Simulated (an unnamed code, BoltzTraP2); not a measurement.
# ZnO (zincite): deformation potentials from strained cells

What does a small strain do to the gap and valleys of ZnO (zincite)?

Program: the unnamed code. Level of theory: DFT PBE, scalar-relativistic, plane waves, PAW. Results are calculated unless marked as measured.

Experimental background.

For ZnO, wurtzite (bulk crystal), “Effect of Strain and Surface Proximity on the Acceptor Grouping in ZnO” (2023, pmc:10652265) quotes earlier work: band gap (experimental band gap quoted from earlier work) about 3.38 eV [literature gap quoted in the computational methods as the target for the +U parameters …].

### 1. Starting point

The structure is hexagonal, space group P6_3mc (No. 186). Conventional cell: a = 3.249 Å, b = 3.249 Å, c = 5.206 Å, α = 90.00°, β = 90.00°, γ = 120.00°. Nearest to Zn lie 4 O at 1.97 to 1.98 Å. Nearest to O lie 4 Zn at 1.97 to 1.98 Å. Farther neighbours and most contacts between anions are not listed.

### 2. The cell as tabulated

The cell keeps its given size, so that the results do not carry the functional's error in volume. The ions relax in it.

input.yaml reads:

```yaml
crystal:
  lattice:
    - [3.249308, 0.0, 0.0]
    - [-1.624654, 2.813983, 0.0]
    - [0.0, 0.0, 5.205709]
  atoms:
    - { symbol: Zn, position: [0.333333, 0.666667, 0.5] }
    - { symbol: Zn, position: [0.666667, 0.333333, 0.0] }
    - { symbol: O, position: [0.666667, 0.333333, 0.37901] }
    - { symbol: O, position: [0.333333, 0.666667, 0.87901] }
kpoints:
  mp_grid: { grid: [9, 9, 6] }
hamiltonian:
  xc: pbe
scf:
  occupations: { method: gaussian, width: 0.02 }
output:
  forces: true
  stress: true
  eigenvalues: true
  populations: true
  write_density: true
  write_potential: true
  elf: true
  volumetric_format: npy
relax:
  adjacent_minimum: "off"
  f_tol: 0.001
  max_steps: 60
```

Run with:

```bash
> dft run input.yaml --threads 4 --pin off --max-ram 9216MiB --backend cpu --events-out ev --progress --plain --runs-dir out
```

Numbers of over 12 decimals in the logs are rounded to 6 here.

The program printed:

```text
[...]
atoms:
    - { symbol: Zn, position: [0.333333, 0.666667, 0.498984] }
    - { symbol: Zn, position: [0.666667, 0.333333, -0.00101553] }
    - { symbol: O, position: [0.666667, 0.333333, 0.380026] }
    - { symbol: O, position: [0.333333, 0.666667, 0.880026] }
--- Löwdin populations: 4 sites ---
  site symbol       q [e]
     0     Zn     10.5734
     1     Zn     10.5734
     2      O      7.2543
     3      O      7.2543
  spilling = 0.009572 (of n_electrons = 36.000000)
[key lines of the parts left out:]
SCF converged after 5 iterations
Free energy (F): -7773.667202 eV
Fermi energy:    7.626940 eV
P = ⅓ Tr σ = 4.9007 GPa (49.007 kbar)
```

The job ended after 6.2 s (4 threads of Arm Neoverse V2, shared host; peak memory 0.4 GiB).

The steps of the relaxation:

| step | energy less that of the first step (eV) | largest force component (eV/Å) |
| --- | --- | --- |
| 1 | 0.0000 | 0.0698 |
| 2 | -0.0002 | 0.0563 |
| 3 | -0.0007 | 0.0023 |
| 4 | -0.0007 | 0.0024 |
| 5 | -0.0007 | 0.0001 |

The run keeps the 12 symmetry operations that it works with, so distortions that break them were not tested.

Final coordinates:

```xyz
4
Lattice="3.2493 0.0000 0.0000 -1.6247 2.8140 0.0000 0.0000 0.0000 5.2057" Properties=species:S:1:pos:R:3 pbc="T T T"
Zn    0.0000    1.8760    2.5976
Zn    1.6247    0.9380   -0.0053
O     1.6247    0.9380    1.9783
O     0.0000    1.8760    4.5812
```

This step gave:

* free energy: -7773.6672 eV
* pressure: 4.901 GPa
* energy per atom: -1943.4168 eV
* volume per atom: 11.90 Å³
* VBM k: 0, 0, 0
* CBM k: 0, 0, 0
* gap on the ground-state mesh: 0.8035 eV
* direct gap on the ground-state mesh: 0.8035 eV

First to last step the energy falls by 0.001 eV; the largest move, 0.005 Å, is that of Zn2 and 3 other atoms alike.

### 3. Curvature at the band edges

The curvature is taken from levels at small steps around each extremum, in 13 directions and at two step lengths.

input.yaml reads:

```yaml
crystal:
  lattice:
    - [3.2493078425, 0.0, 0.0]
    - [-1.6246539213, 2.8139831364, 0.0]
    - [0.0, 0.0, 5.205709]
  atoms:
    - { symbol: Zn, position: [0.3333333333, 0.6666666667, 0.4989844651] }
    - { symbol: Zn, position: [0.6666666667, 0.3333333333, -0.0010155349] }
    - { symbol: O, position: [0.6666666667, 0.3333333333, 0.3800255349] }
    - { symbol: O, position: [0.3333333333, 0.6666666667, 0.8800255349] }
kpoints:
  mp_grid: { grid: [9, 9, 6] }
hamiltonian:
  xc: pbe
scf:
  occupations: { method: gaussian, width: 0.01 }
  n_extra_bands: 10
output:
  eigenvalues: true
  eigenstates:
    kpoints:
      - [0.0, 0.0, 0.0]
      - [0.004137147, -0.002068574, 0.0]
      - [0.0, 0.003582875, 0.0]
      - [0.0, 0.0, 0.006628115]
      - [0.002925405, 0.001070772, 0.0]
      - [0.002925405, -0.003996177, 0.0]
      - [0.002925405, -0.001462702, 0.004686785]
      - [0.002925405, -0.001462702, -0.004686785]
      [... 98 more points cut here ...]
checkpoint:
  read: start.run
  write: ck
  compress: false
  write_wavefunctions: false
  write_every: 100000
```

The program printed:

```text
Warning: checkpoint.read: basis.xc_grid differs: saved 2, current 1 (points along each axis for each point of the dense box; where the key is left out runs that use forces, runs that use the stress, dielectric runs by a finite field, finite-displacement phonons, runs of phonons.displacement_patterns under a GGA or a meta-GGA, phonons by method: dfpt, dielectric runs by the response, runs on support functions, runs on [...]
[...]
--- Band table (eV; the first three rows and the last of 48) ---
  k-point 0: bands = [... 14 lower, 6.4320, 7.1373, 7.2250, 7.2250, 8.0285, 12.4426, 15.4797, 20.0965, ... 6 higher]
  k-point 1: bands = [... 14 lower, 6.4862, 6.5855, 7.1726, 7.1726, 8.6720, 12.2118, 15.6858, 20.0991, ... 6 higher]
  k-point 2: bands = [... 14 lower, 6.6337, 6.6337, 7.0305, 7.0305, 9.6769, 11.5851, 16.3014, 18.7690, ... 6 higher]
  k-point 47: bands = [... 14 lower, 4.5278, 4.5278, 6.0041, 6.0041, 15.2475, 15.2475, 15.2611, 15.2611, ... 6 higher]
[key lines of the parts left out:]
SCF converged after 2 iterations
Free energy (F): -7773.667299 eV
Fermi energy:    7.626802 eV
```

It took 4.4 s on 4 threads; peak memory 0.37 GiB; 15 s of CPU time.

Numbers from this step:

```yaml
free_energy: -7773.6673 eV
gap: 0.8036 eV
gap_on_the_ground_state_mesh: 0.8036 eV
direct_gap_on_the_ground_state_mesh: 0.8036 eV
least_direct_gap_at_the_extrema: 0.8036 eV
```

Principal masses from central differences at 0.008 and 0.03 1/Å; none where several bands meet, where no mass tensor could be fitted or where the gap at the point is too small for a parabola. Band extrema:

| band | point | k1 | k2 | k3 | valleys in the zone | degeneracy | E - E_VBM (eV) | direct gap there (eV) | m1 (m_e) | m2 (m_e) | m3 (m_e) | DOS mass of one valley (m_e) | conductivity mass (m_e) | non-parabolicity (1/eV) |
| --- | --- | --- | --- | --- | --- | --- | --- | --- | --- | --- | --- | --- | --- | --- |
| conduction | Γ | 0 | 0 | 0 | 1 | 1 | 0.8036 | 0.8036 | 0.145 | 0.145 | 0.148 | 0.146 | 0.146 | - |
| valence | Γ | 0 | 0 | 0 | 1 | 2 | 0 | 0.8036 | - | - | - | - | - | - |

The refined gap is 0.804 eV, within a few meV of the value on the ground-state mesh.

### 4. Strained cell: uniform, +0.5 %

Uniform scaling of the cell gives the volume potentials and the stiffness against it.

The cell differs from the one that the last finished run ended in (a 3.249 → 3.266 Å, b 3.249 → 3.266 Å, c 5.206 → 5.232 Å).

input.yaml reads:

```yaml
crystal:
  lattice:
    - [3.2655543818, 0.0, 0.0]
    - [-1.6327771909, 2.828053052, 0.0]
    - [0.0, 0.0, 5.231737545]
  atoms:
    - { symbol: Zn, position: [0.3333333333, 0.6666666667, 0.4989844651] }
    - { symbol: Zn, position: [0.6666666667, 0.3333333333, -0.0010155349] }
    - { symbol: O, position: [0.6666666667, 0.3333333333, 0.3800255349] }
    - { symbol: O, position: [0.3333333333, 0.6666666667, 0.8800255349] }
kpoints:
  mp_grid: { grid: [9, 9, 4] }
hamiltonian:
  xc: pbe
scf:
  occupations: { method: gaussian, width: 0.01 }
  n_extra_bands: 8
output:
  forces: true
  stress: true
  eigenvalues: true
  eigenstates: { kpoints: [[0.0, 0.0, 0.0], [0.0, 0.0, 0.0]] }
  write_potential: true
  volumetric_format: npy
relax:
  adjacent_minimum: "off"
  f_tol: 0.002
  max_steps: 30
```

The program printed:

```text
[...]
Crystal: 4 atoms, lattice volume = 48.316 Å³
Basis set: ecut = 420 eV, 965 PW (Γ), exchange–correlation on 48×48×72 points (8 copies of the dense FFT grid, shifted against one another)
Bands: 26, of which v1, the nominal top of the filled ones, is band 18 counted from 1 (17 counted from 0)
Symmetry: 12 space group operations
[...]
--- Relaxed structure (1 steps of the walk, 1 accepted, 0 SCFs on fresh bases) ---
  F+E_penalty+E_count = -7773.68382136 eV   max|allowed force component| = 1.155e-3 eV/Å
  atoms:
    - { symbol: Zn, position: [0.333333, 0.666667, 0.498984] }
    - { symbol: Zn, position: [0.666667, 0.333333, -0.0010155349] }
    - { symbol: O, position: [0.666667, 0.333333, 0.3800255349] }
    - { symbol: O, position: [0.333333, 0.666667, 0.8800255349] }
[key lines of the parts left out:]
SCF converged after 7 iterations
Free energy (F): -7773.683821 eV
Fermi energy:    7.391803 eV
P = ⅓ Tr σ = 2.7196 GPa (27.196 kbar)
```

Run time: 1.8 s. Hardware: 4 threads; peak memory 0.38 GiB; 6.2 s of CPU time.

Hardly anything moved in the relaxation; the energy changed by under 0.2 meV an atom.

A gap read on the k-mesh alone can miss the band edges.

From the run's Fermi level; bands 1 to 18 are filled. Levels at the listed points:

| k1 | k2 | k3 | band 16 (eV) | band 17 (eV) | band 18 (eV) | band 19 (eV) | band 20 (eV) | band 21 (eV) |
| --- | --- | --- | --- | --- | --- | --- | --- | --- |
| 0 | 0 | 0 | -0.4724 | -0.3914 | -0.3914 | 0.3913 | 4.771 | 7.815 |
| 0 | 0 | 0 | -0.4724 | -0.3914 | -0.3914 | 0.3913 | 4.771 | 7.815 |

The pressure is 2.72 GPa.

### 5. Strained cell: uniform, -0.5 %

The same strain reversed: the difference of the two runs gives the linear term.

The cell differs from the one that the last finished run ended in (a 3.266 → 3.233 Å, b 3.266 → 3.233 Å, c 5.232 → 5.180 Å).

Edit input.yaml of step 4 so:

```diff
@@ -2,5 +2,5 @@
   lattice:
-    - [3.2655543818, 0.0, 0.0]
-    - [-1.6327771909, 2.828053052, 0.0]
-    - [0.0, 0.0, 5.231737545]
+    - [3.2330613033, 0.0, 0.0]
+    - [-1.6165306517, 2.7999132207, 0.0]
+    - [0.0, 0.0, 5.179680455]
   atoms:
```

The program printed:

```text
[...]
Crystal: 4 atoms, lattice volume = 46.888 Å³
Basis set: ecut = 420 eV, 941 PW (Γ), exchange–correlation on 48×48×72 points (8 copies of the dense FFT grid, shifted against one another)
Bands: 26, of which v1, the nominal top of the filled ones, is band 18 counted from 1 (17 counted from 0)
Symmetry: 12 space group operations
[...]
--- Relaxed structure (2 steps of the walk, 2 accepted, 0 SCFs on fresh bases) ---
  F+E_penalty+E_count = -7773.64016158 eV   max|allowed force component| = 1.599e-3 eV/Å
  atoms:
    - { symbol: Zn, position: [0.333333, 0.666667, 0.4989844651] }
    - { symbol: Zn, position: [0.666667, 0.333333, -0.0010155349] }
    - { symbol: O, position: [0.666667, 0.333333, 0.3800255349] }
    - { symbol: O, position: [0.333333, 0.666667, 0.880026] }
[key lines of the parts left out:]
SCF converged after 4 iterations
Free energy (F): -7773.640162 eV
Fermi energy:    7.866669 eV
P = ⅓ Tr σ = 7.2309 GPa (72.309 kbar)
```

The job ended after 2.3 s (4 threads; peak memory 0.38 GiB).

Hardly anything moved in the relaxation; the energy changed by under 0.2 meV an atom.

From the run's Fermi level; bands 1 to 18 are filled. Levels at the listed points:

| k1 | k2 | k3 | band 16 (eV) | band 17 (eV) | band 18 (eV) | band 19 (eV) | band 20 (eV) | band 21 (eV) |
| --- | --- | --- | --- | --- | --- | --- | --- | --- |
| 0 | 0 | 0 | -0.506 | -0.4127 | -0.4127 | 0.4126 | 4.861 | 7.892 |
| 0 | 0 | 0 | -0.506 | -0.4127 | -0.4127 | 0.4126 | 4.861 | 7.892 |

The pressure is 7.23 GPa.

### 6. Strained cell: along x, +0.5 %

A stretch along x gives the potentials and stresses for that axis.

The cell differs from the one that the last finished run ended in (a 3.233 → 3.266 Å, b 3.233 → 3.253 Å, c 5.180 → 5.206 Å).

Edit input.yaml of step 5 so:

```diff
@@ -2,5 +2,5 @@
   lattice:
-    - [3.2330613033, 0.0, 0.0]
-    - [-1.6165306517, 2.7999132207, 0.0]
-    - [0.0, 0.0, 5.179680455]
+    - [3.2655543818, 0.0, 0.0]
+    - [-1.6327771909, 2.8139831364, 0.0]
+    - [0.0, 0.0, 5.205709]
   atoms:
```

The program printed:

```text
[...]
Crystal: 4 atoms, lattice volume = 47.836 Å³
Basis set: ecut = 420 eV, 957 PW (Γ), exchange–correlation on 48×48×72 points (8 copies of the dense FFT grid, shifted against one another)
Bands: 26, of which v1, the nominal top of the filled ones, is band 18 counted from 1 (17 counted from 0)
Symmetry: 4 space group operations
[...]
--- Relaxed structure (4 steps of the walk, 4 accepted, 0 SCFs on fresh bases) ---
  F+E_penalty+E_count = -7773.67296983 eV   max|allowed force component| = 5.108e-4 eV/Å
  atoms:
    - { symbol: Zn, position: [0.333026, 0.666053, 0.498648] }
    - { symbol: Zn, position: [0.666974, 0.333947, -0.00135189] }
    - { symbol: O, position: [0.667228, 0.334457, 0.380362] }
    - { symbol: O, position: [0.332772, 0.665543, 0.880362] }
[key lines of the parts left out:]
SCF converged after 3 iterations
Free energy (F): -7773.672970 eV
Fermi energy:    7.550935 eV
P = ⅓ Tr σ = 4.1488 GPa (41.488 kbar)
```

Run time: 9 s. Hardware: 4 threads; peak memory 0.44 GiB; 34 s of CPU time.

No atom moved by 0.005 Å in the relaxation.

From the run's Fermi level; bands 1 to 18 are filled. Levels at the listed points:

| k1 | k2 | k3 | band 16 (eV) | band 17 (eV) | band 18 (eV) | band 19 (eV) | band 20 (eV) | band 21 (eV) |
| --- | --- | --- | --- | --- | --- | --- | --- | --- |
| 0 | 0 | 0 | -0.4874 | -0.4095 | -0.3968 | 0.3968 | 4.787 | 7.857 |
| 0 | 0 | 0 | -0.4874 | -0.4095 | -0.3968 | 0.3968 | 4.787 | 7.857 |

### 7. Strained cell: along x, -0.5 %

The opposite sign, so that central differences cancel the even orders.

The cell differs from the one that the last finished run ended in (a 3.266 → 3.233 Å, b 3.253 → 3.245 Å, γ 120.1 → 119.9°).

Edit input.yaml of step 6 so:

```diff
@@ -2,4 +2,4 @@
   lattice:
-    - [3.2655543818, 0.0, 0.0]
-    - [-1.6327771909, 2.8139831364, 0.0]
+    - [3.2330613033, 0.0, 0.0]
+    - [-1.6165306517, 2.8139831364, 0.0]
     - [0.0, 0.0, 5.205709]
```

The program printed:

```text
[...]
Crystal: 4 atoms, lattice volume = 47.360 Å³
Basis set: ecut = 420 eV, 941 PW (Γ), exchange–correlation on 48×48×72 points (8 copies of the dense FFT grid, shifted against one another)
Bands: 26, of which v1, the nominal top of the filled ones, is band 18 counted from 1 (17 counted from 0)
Symmetry: 4 space group operations
[...]
--- Relaxed structure (4 steps of the walk, 4 accepted, 0 SCFs on fresh bases) ---
  F+E_penalty+E_count = -7773.65919796 eV   max|allowed force component| = 4.835e-4 eV/Å
  atoms:
    - { symbol: Zn, position: [0.333604, 0.667209, 0.499310] }
    - { symbol: Zn, position: [0.666396, 0.332791, -0.000689586] }
    - { symbol: O, position: [0.666080, 0.332160, 0.379700] }
    - { symbol: O, position: [0.333920, 0.667840, 0.879700] }
[key lines of the parts left out:]
SCF converged after 3 iterations
Free energy (F): -7773.659198 eV
Fermi energy:    7.709252 eV
P = ⅓ Tr σ = 5.6617 GPa (56.617 kbar)
```

Run time: 8.8 s. Hardware: 4 threads; peak memory 0.43 GiB.

No atom moved by 0.005 Å in the relaxation.

From the run's Fermi level; bands 1 to 18 are filled. Levels at the listed points:

| k1 | k2 | k3 | band 16 (eV) | band 17 (eV) | band 18 (eV) | band 19 (eV) | band 20 (eV) | band 21 (eV) |
| --- | --- | --- | --- | --- | --- | --- | --- | --- |
| 0 | 0 | 0 | -0.497 | -0.4129 | -0.4008 | 0.4008 | 4.838 | 7.843 |
| 0 | 0 | 0 | -0.497 | -0.4129 | -0.4008 | 0.4008 | 4.838 | 7.843 |

### 8. Strained cell: along z, +0.5 %

A stretch along z gives the potentials and stresses for that axis.

The cell differs from the one that the last finished run ended in (a 3.233 → 3.249 Å, c 5.206 → 5.232 Å; other edges change by under 0.2 %).

Edit input.yaml of step 7 so:

```diff
@@ -2,5 +2,5 @@
   lattice:
-    - [3.2330613033, 0.0, 0.0]
-    - [-1.6165306517, 2.8139831364, 0.0]
-    - [0.0, 0.0, 5.205709]
+    - [3.2493078425, 0.0, 0.0]
+    - [-1.6246539213, 2.8139831364, 0.0]
+    - [0.0, 0.0, 5.231737545]
   atoms:
```

The program printed:

```text
[...]
Crystal: 4 atoms, lattice volume = 47.836 Å³
Basis set: ecut = 420 eV, 941 PW (Γ), exchange–correlation on 48×48×72 points (8 copies of the dense FFT grid, shifted against one another)
Bands: 26, of which v1, the nominal top of the filled ones, is band 18 counted from 1 (17 counted from 0)
Symmetry: 12 space group operations
[...]
--- Relaxed structure (4 steps of the walk, 4 accepted, 0 SCFs on fresh bases) ---
  F+E_penalty+E_count = -7773.67404802 eV   max|allowed force component| = 7.359e-4 eV/Å
  atoms:
    - { symbol: Zn, position: [0.333333, 0.666667, 0.499639] }
    - { symbol: Zn, position: [0.666667, 0.333333, -0.000360552] }
    - { symbol: O, position: [0.666667, 0.333333, 0.379371] }
    - { symbol: O, position: [0.333333, 0.666667, 0.879371] }
[key lines of the parts left out:]
SCF converged after 3 iterations
Free energy (F): -7773.674048 eV
Fermi energy:    7.548240 eV
P = ⅓ Tr σ = 4.1642 GPa (41.642 kbar)
```

The job ended after 5.1 s (4 threads; peak memory 0.38 GiB; 17 s of CPU time).

(Part 1 of 2 ends here.)

[Launcher and loader lines and one remark on files are left out of these logs.]

[Logs are printed without paths, hosts, clocks, repeated set-up lines and the standing remarks that a program may print on its own settings, such as how far it seeks lower states.]

[Hosts, paths, dates, database ids (printed as entryN), source tags and the programs' standing remarks are cut or masked in the printed files.]
